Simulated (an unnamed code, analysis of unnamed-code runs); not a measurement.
# La_Sr under the (001) surface of Sr2SnO4: energy against depth

How does the energy of La_Sr change with depth under the (001) face of Sr2SnO4? Model: a cell of 56 host atoms with 1 Sr taken out and 1 La put in, a symmetric slab with vacuum.

Method: plane-wave PAW DFT, PBE; a slab with vacuum, neutral defects, in the unnamed code.

**1. Starting point**

The cell holds 56 atoms: 15 Sr, 8 Sn, 32 O and 1 La. Cell: a = 8.128 Å, b = 8.128 Å, c = 23.000 Å, α = 90.0°, β = 90.0°, γ = 90.0°. It derives from Sr2SnO4 (space group I4/mmm), repeated 2×2×1. Vacuum lies along c. Nearest the centre at fractional (0.722, 0.740, 0.724): La43 at 0.00 Å, O51 at 2.48 Å, O22 at 2.49 Å, O8 at 2.56 Å, O23 at 2.57 Å, O38 at 2.91 Å, O50 at 3.21 Å, Sn5 at 3.28 Å.

Coordinates:

```xyz
56
Lattice="8.1284 0.0000 0.0000 0.0000 8.1284 0.0000 0.0000 0.0000 23.0000" Properties=species:S:1:pos:R:3
Sr    1.8041    1.9520   16.6423
Sr    3.9832    3.8388    6.3615
Sr    4.1494    4.2186   10.2229
Sr    2.1846    2.1188   12.7809
Sn    4.0604    4.0541   14.7395
Sn    2.0208    2.0304    8.2642
O     2.3256    1.8987    6.2136
O     3.9288    4.3588   16.7903
O     3.6389    2.0303   14.9764
O     2.0263    4.4711   14.4923
O     4.2015    3.8144   12.6533
O     1.7812    2.1715   10.3505
O     1.6068    4.0631    8.0278
O     4.0585    2.4397    8.5114
Sr    1.9512    5.8698   16.6423
Sr    3.8366    8.0494    6.3614
Sr    4.2169    8.2153   10.2228
Sr    2.1169    6.2503   12.7809
Sn    4.0526    8.1260   14.7395
Sn    2.0284    6.0869    8.2643
O     1.8967    6.3918    6.2136
O     4.3574    7.9939   16.7903
O     4.4696    6.0919   14.4924
O     2.0288    7.7046   14.9763
O     3.8129    8.2672   12.6534
O     2.1695    5.8473   10.3506
O     2.4378    8.1247    8.5115
O     4.0611    5.6730    8.0280
Sr    6.0146    1.8059   16.6422
Sr    7.9009    3.9851    6.3614
Sr    8.2809    4.1512   10.2228
Sr    6.1814    2.1860   12.7809
Sn    8.1169    4.0619   14.7395
Sn    6.0926    2.0227    8.2642
O     5.9608    2.3276    6.2135
O     8.4218    3.9301   16.7902
O     8.5339    2.0278   14.4924
O     6.0931    3.6402   14.9760
O     7.8773    4.2031   12.6533
O     6.2338    1.7832   10.3505
O     6.5020    4.0604    8.5113
O     8.1253    1.6088    8.0277
La    5.8688    6.0165   16.6423
Sr    8.0472    7.9027    6.3615
Sr    8.2135    8.2830   10.2228
Sr    6.2487    6.1830   12.7809
Sn    8.1244    8.1184   14.7396
Sn    6.0850    6.0945    8.2642
O     6.3897    5.9626    6.2135
O     7.9923    8.4232   16.7903
O     7.7029    6.0946   14.9760
O     6.0903    8.5353   14.4922
O     8.2656    7.8789   12.6533
O     5.8454    6.2356   10.3505
O     5.6711    8.1273    8.0277
O     8.1227    6.5040    8.5115
```

The cell's shortest repeat is 8.1 Å.

**2. The clean slab**

The slab is cut stoichiometric, symmetric and without a dipole, at the in-plane lattice of the database's bulk structure, and all its atoms relax. Miller indices refer to pymatgen's conventional standard cell, whose axes can be ordered otherwise than in the space-group symbol.

The input, slab/input.yaml:

```yaml
crystal:
  lattice:
    - [4.064182, 0.0, 0.0]
    - [0.0, 4.064182, 0.0]
    - [0.0, 0.0, 23.0]
  atoms:
    - { symbol: Sr, position: [0.5, 0.5, 0.717678] }
    - { symbol: Sr, position: [1.0, 1.0, 0.282322] }
    - { symbol: Sr, position: [1.0, 1.0, 0.4429595] }
    - { symbol: Sr, position: [0.5, 0.5, 0.5570405] }
    - { symbol: Sn, position: [1.0, 1.0, 0.6373593] }
    - { symbol: Sn, position: [0.5, 0.5, 0.3626407] }
    - { symbol: O, position: [0.5, 0.5, 0.2728862] }
    - { symbol: O, position: [1.0, 1.0, 0.7271138] }
    - { symbol: O, position: [1.0, 0.5, 0.6373593] }
    - { symbol: O, position: [0.5, 1.0, 0.6373593] }
    - { symbol: O, position: [1.0, 1.0, 0.5476048] }
    - { symbol: O, position: [0.5, 0.5, 0.4523952] }
    - { symbol: O, position: [0.5, 1.0, 0.3626407] }
    - { symbol: O, position: [1.0, 0.5, 0.3626407] }
basis:
  ecutwfc: 420
  xc_grid: 2
hamiltonian:
  xc: pbe
kpoints:
  mp_grid: { grid: [4, 4, 1] }
scf:
  occupations: { method: fermi_dirac, width: 0.01 }
  max_iter: 100
relax:
  f_tol: 0.01
  max_steps: 100
  random_displacement: { amplitude: 0.03, seed: 248 }
output:
  forces: true
  eigenvalues: true
```

On the command line:

```
$ dft run input.yaml --threads 4 --pin off --max-ram 18841MiB --backend cpu --events-out ev --progress --plain --runs-dir out
```

Numbers of over 12 decimals in the logs are rounded to 6 here.

The program printed:

```text
[... repeated set-up lines and file paths are left out, and long positions are rounded to six places ...]
The last accepted step is kept in <dir> (removed where the run ends without a failure and the disk answers)
Engine: dft, aarch64-unknown-linux-gnu
Pseudopotentials: kind: paw
Pseudopotential: Sr, paw, valence charge 10, recommended cutoff 420 eV (normal), Sr.paw
Pseudopotential: Sn, paw, valence charge 14, recommended cutoff 420 eV (normal), Sn.paw
Pseudopotential: O, paw, valence charge 6, recommended cutoff 420 eV (normal), O.paw
Functional definition: PBE
  parameter kappa = 0.804
  parameter beta = 0.066725
  exchange = pbe_x(kappa = kappa, mu = beta*pi^2/3)
  correlation = pbe_c(beta = beta)
Crystal: 14 atoms, lattice volume = 379.904 Å³
Basis set: ecut = 420 eV, 7477 PW (Γ), exchange–correlation on 60×60×320 points (8 copies of the dense FFT grid, shifted against one another)
Bands: 72, of which v1, the nominal top of the filled ones, is band 58 counted from 1 (57 counted from 0)
Symmetry: 1 space group operations
k-points: 10 of 16 (time reversal used)
Non-local potential: Sr, projectors of the file, l = 0: 3, l = 1: 2, l = 2: 2
Non-local potential: Sn, projectors of the file, l = 0: 2, l = 1: 2, l = 2: 2, l = 3: 2
Non-local potential: O, projectors of the file, l = 0: 2, l = 1: 2, l = 2: 1
PAW form: soft (Blöchl's): semilocal exchange-correlation on the pseudo side does not see the compensation charge
PAW one-centre angular grid: Sr, 110 points (default); XC on 64 Gauss nodes
PAW one-centre angular grid: Sn, 590 points (default); XC on 64 Gauss nodes
PAW one-centre angular grid: O, 110 points (default); XC on 64 Gauss nodes
Initial density: superposition of atomic densities (neutral atoms: chi_scale 0, normalization atom), corrected by the library's trained network
Initial wavefunctions: pseudopotential atomic-orbital guess
Functional: x = pbe(κ = 0.804, μ = 0.219515), c = pbe(β = 0.066725)
SCF iter   1: F=—  HF=-30776.339761 eV  |F-HF|=—  |Δ(HF+E_count)|=         —  Δρ=1.45e-3  dr2=2.76e-2  ethr=1.77e-3  ⟨swp⟩=9.8  Hψ=3970  notcnv=0  defer=13
preconditioner: auto → Resta (q_TF=auto, 2.239 Å⁻¹)  ε∞=2.5  [insulator: Δε(μ)=2.530 eV  Ē_g=16.092 eV  σ=0.010 eV  W_gap=1.00  n_scr=72 (ndim 8)  ℏωp=19.8 eV  f_vac=0.434  D(μ)=0.00/eV (n_scr^D=0)  ε∞_Penn≈2.5  vacuum switching on, ρ_ref=1.9e-2 e/Å³]
SCF iter   2: F=—  HF=-30776.342119 eV  |F-HF|=—  |Δ(HF+E_count)|=   2.36e-3  Δρ=1.14e-3  dr2=5.77e-3  ethr=2.38e-5  ⟨swp⟩=4.5  Hψ=1608  notcnv=0  defer=88
SCF iter   3: F=—  HF=-30776.341833 eV  |F-HF|=—  |Δ(HF+E_count)|=   2.86e-4  Δρ=6.05e-4  dr2=1.72e-3  ethr=4.97e-6  ⟨swp⟩=3.9  Hψ=1080  notcnv=0  defer=88
[...]
relax step   6: F+E_penalty+E_count = -30776.43530457 eV  Δ(F+E_penalty+E_count) = -7.593e-8 eV  max|allowed force component| = 7.435e-3 eV/Å  Δτ_max = 0.0000 Å  (3 SCF iters, accepted)
SCF converged after 3 iterations
Free energy (F): -30776.435305 eV
Harris-Foulkes:  -30776.435305 eV  (|F-HF|=1.77e-8)
Internal energy: -30776.435305 eV  (E = F + TS)
E sigma→0 (E₀):  -30776.435305 eV
Fermi energy:    4.096327 eV
--- Per-component energies (eV) ---
  E_band       = -1044.548257
  E_kinetic    = 2763.430556
  E_local      = -69471.721535  (includes V_loc(G=0)·N_el)
  E_nonlocal   = 1132.663713
  E_hartree    = 33660.276378
  E_xc         = -2049.427332
  E_vxc        = -1596.533090  (∫ρ·V_xc dr)
  E_paw        = -20337.830883  (= ΣΔE_a)
  E_vpaw       = -1192.969150  (= ΣTr[D̂ρ^β])
  E_aug_tail   = 0.019476  (compensation charges beyond the density's cutoff)
  E_ewald      = 23526.154321
  E_smearing   = -0.000000  (= −TS)
  E_closure    = -0.000000  (closes the sum)
  Σ components = -30776.435305   (vs F -30776.435305, Δ=0.00e0)
--- Forces (eV/Å), atoms counted from 1 ---
  atom   1  Sr     0.00126585    -0.00023080    -0.00614522
  atom   2  Sr    -0.00019973     0.00048135     0.00599851
  atom   3  Sr     0.00028928     0.00054335     0.00743516
  atom   4  Sr     0.00018123     0.00089581    -0.00721769
  atom   5  Sn     0.00015496    -0.00128468    -0.00039782
  atom   6  Sn    -0.00015249    -0.00001805    -0.00017119
  atom   7  O     -0.00006565    -0.00033570    -0.00213743
  atom   8  O     -0.00043262    -0.00012096     0.00250947
  atom   9  O     -0.00020291     0.00089850     0.00046281
  atom  10  O     -0.00053157     0.00024252     0.00051206
  atom  11  O     -0.00033954    -0.00046510    -0.00609239
  atom  12  O     -0.00009635    -0.00052035     0.00637299
  atom  13  O      0.00006367    -0.00008130    -0.00067769
  atom  14  O      0.00008327     0.00002454    -0.00045077
  max |Σ_I F_I| component: 2.91e-5 eV/Å
--- Band table (eV; the first three rows and the last of 10) ---
  k-point 0: bands = ["-30.6954", "-30.6948", "-29.9840", "-29.9444", [... 64 left out ...] "8.5382", "8.7374", "9.5815", "9.7706"]
  k-point 1: bands = ["-30.6898", "-30.6892", "-29.9723", "-29.9442", [... 64 left out ...] "9.0075", "9.3500", "9.8876", "9.9799"]
  [... further k-points left out ...]
--- Relaxed structure (6 steps of the walk, 6 accepted, 0 SCFs on fresh bases) ---
  F+E_penalty+E_count = -30776.43530457 eV   max|allowed force component| = 7.435e-3 eV/Å
  atoms:
    - { symbol: Sr, position: [0.493523, 0.499812, 0.719193] }
    - { symbol: Sr, position: [0.999411, 0.996486, 0.280980] }
    - { symbol: Sr, position: [0.998826, 0.999042, 0.443301] }
    - { symbol: Sr, position: [0.498712, 0.499082, 0.556863] }
    - { symbol: Sn, position: [0.998527, 0.999297, 0.639603] }
    - { symbol: Sn, position: [0.498922, 0.499045, 0.360562] }
    - { symbol: O, position: [0.498537, 0.501250, 0.270513] }
    - { symbol: O, position: [1.002757, 0.998905, 0.729652] }
    - { symbol: O, position: [0.998754, 0.499256, 0.639027] }
    - { symbol: O, position: [0.498880, 0.999209, 0.639016] }
    - { symbol: O, position: [0.999051, 0.999372, 0.548112] }
    - { symbol: O, position: [0.498922, 0.499402, 0.452052] }
    - { symbol: O, position: [0.498881, 0.999228, 0.361145] }
    - { symbol: O, position: [0.998890, 0.499127, 0.361139] }
```

Wall time 38 s (4 threads of Arm Neoverse V2, shared host); peak memory 0.96 GiB.

The steps of the relaxation:

| step | energy less that of the first step (eV) | largest force component (eV/Å) |
| --- | --- | --- |
| 1 | 0.0000 | 1.7191 |
| 2 | -0.0541 | 0.6377 |
| 3 | -0.0826 | 0.1883 |
| 4 | -0.0915 | 0.0876 |
| 5 | -0.0931 | 0.0073 |
| 6 | -0.0931 | 0.0074 |

The atoms that moved most (Å, from the sites as typed, ahead of the random displacement, the mean shift of all atoms taken out):

| atom | dx | dy | dz | length |
| --- | --- | --- | --- | --- |
| O8 | 0.016 | -0.001 | 0.056 | 0.059 |
| O7 | -0.001 | 0.008 | -0.056 | 0.057 |
| Sn6 | 0.001 | -0.001 | -0.050 | 0.050 |
| Sn5 | -0.001 | 0.000 | 0.050 | 0.050 |
| Sr1 | -0.021 | 0.003 | 0.033 | 0.039 |
| O9 | 0.000 | 0.000 | 0.036 | 0.036 |
| O14 | 0.001 | 0.000 | -0.036 | 0.036 |
| O13 | 0.001 | 0.000 | -0.036 | 0.036 |

Final coordinates:

```xyz
14
Lattice="4.0642 0.0000 0.0000 0.0000 4.0642 0.0000 0.0000 0.0000 23.0000" Properties=species:S:1:pos:R:3
Sr    2.0058    2.0313   16.5414
Sr    4.0618    4.0499    6.4625
Sr    4.0594    4.0603   10.1959
Sr    2.0269    2.0284   12.8078
Sn    4.0582    4.0613   14.7109
Sn    2.0277    2.0282    8.2929
O     2.0261    2.0372    6.2218
O     4.0754    4.0597   16.7820
O     4.0591    2.0291   14.6976
O     2.0275    4.0610   14.6974
O     4.0603    4.0616   12.6066
O     2.0277    2.0297   10.3972
O     2.0275    4.0610    8.3063
O     4.0597    2.0285    8.3062
```

With the common shift taken out, atoms move by up to 0.06 Å from the bulk-cut sites, and by up to 0.06 Å along the normal.

On a dense mesh the slab's energy differs by under 1 meV an atom, so the sampling is kept; the layers are compared at one sampling, where most of this error should cancel, which was not tested.

**3. Does the supercell reconstruct?**

The clean supercell is relaxed from displaced atoms, since a reconstruction that only the larger cell allows would otherwise be counted to the defect.

The input, pristine.relax/input.yaml:

```yaml
crystal:
  lattice:
    - [8.128364, 0.0, 0.0]
    - [0.0, 8.128364, 0.0]
    - [0.0, 0.0, 23.0]
  atoms:
    - { symbol: Sr, position: [0.24676164, 0.24990607, 0.71919267] }
    - { symbol: Sr, position: [0.49970542, 0.49824285, 0.28097983] }
    - { symbol: Sr, position: [0.49941317, 0.49952088, 0.44330145] }
    - { symbol: Sr, position: [0.24935618, 0.24954108, 0.55686285] }
[... 46 atom lines left out ...]
    - { symbol: O, position: [0.99937699, 0.74962779, 0.63902745] }
    - { symbol: O, position: [0.74943985, 0.99960433, 0.6390161] }
    - { symbol: O, position: [0.9995257, 0.99968613, 0.54811186] }
    - { symbol: O, position: [0.74946097, 0.74970104, 0.4520517] }
    - { symbol: O, position: [0.74944074, 0.99961404, 0.36114544] }
    - { symbol: O, position: [0.99944523, 0.74956336, 0.36113889] }
basis:
  ecutwfc: 420
  xc_grid: 2
hamiltonian:
  xc: pbe
kpoints:
  mp_grid: { grid: [2, 2, 1] }
scf:
  occupations: { method: fermi_dirac, width: 0.01 }
  max_iter: 100
output:
  forces: true
relax:
  f_tol: 0.015
  max_steps: 80
  random_displacement: { amplitude: 0.05, seed: 257 }
```

The program printed:

```text
[...]
Crystal: 56 atoms, lattice volume = 1519.617 Å³
Basis set: ecut = 420 eV, 29653 PW (Γ), exchange–correlation on 120×120×320 points (8 copies of the dense FFT grid, shifted against one another)
Bands: 288, of which v1, the nominal top of the filled ones, is band 232 counted from 1 (231 counted from 0)
Symmetry: 1 space group operations
k-points: 4
[...]
SCF iter   1: F=—  HF=-123104.981874 eV  |F-HF|=—  |Δ(HF+E_count)|=         —  Δρ=1.44e-3  dr2=6.93e-2  ethr=1.77e-3  ⟨swp⟩=9.5  Hψ=6220  notcnv=0  defer=128
[...]
SCF iter   7: F=-123104.997055 eV  HF=-123104.997055 eV  |F-HF|=7.87e-7  |Δ(HF+E_count)|=   2.62e-6  Δρ=1.33e-5  dr2=2.24e-6  ethr=1.21e-9  ⟨swp⟩=5.0  Hψ=3969  notcnv=0
SCF 1 converged in 7 iterations: F = -123104.997055 eV  dr2 = 2.24e-6
[...]
- { symbol: Sr, position: [0.240196, 0.722236, 0.723679] }
    - { symbol: Sr, position: [0.472149, 0.990385, 0.276685] }
    - { symbol: Sr, position: [0.518927, 1.010798, 0.444570] }
    - { symbol: Sr, position: [0.260577, 0.769057, 0.555792] }
    - { symbol: Sn, position: [0.498714, 0.999811, 0.640950] }
    - { symbol: Sn, position: [0.249690, 0.748953, 0.359418] }
[...]
- { symbol: Sn, position: [0.998727, 0.499820, 0.640947] }
    - { symbol: Sn, position: [0.749695, 0.248950, 0.359412] }
[...]
- { symbol: Sr, position: [0.722162, 0.740292, 0.723678] }
    - { symbol: Sr, position: [0.990163, 0.972345, 0.276686] }
    - { symbol: Sr, position: [1.010622, 1.019122, 0.444572] }
    - { symbol: Sr, position: [0.768892, 0.760774, 0.555793] }
    - { symbol: Sn, position: [0.999658, 0.998877, 0.640952] }
    - { symbol: Sn, position: [0.748749, 0.749888, 0.359414] }
[...]
- { symbol: O, position: [1.017025, 0.969415, 0.550245] }
    - { symbol: O, position: [0.719276, 0.767245, 0.450122] }
    - { symbol: O, position: [0.697830, 0.999967, 0.349132] }
    - { symbol: O, position: [0.999443, 0.800260, 0.370164] }
[key lines of the parts left out:]
SCF converged after 3 iterations
Free energy (F): -123107.420380 eV
Fermi energy:    4.048810 eV
```

Run time: 5.5 min. Hardware: 4 threads; peak memory 7 GiB.

Atoms end at most 0.50 Å from the small cell's positions: the larger cell lets the slab distort, and the defects are built on the new structure.

(Part 1 of 2 ends here.)

[Logs are printed without paths, hosts, clocks, repeated set-up lines and the standing remarks that a program may print on its own settings, such as how far it seeks lower states.]

[Hosts, paths, dates, database ids (printed as entryN), source tags and the programs' standing remarks are cut or masked in the printed files.]

[Maps of the electrostatic potential energy from the unnamed code leave out the sawtooth potential of an applied field or a dipole correction, so their vacuum need not be flat.]
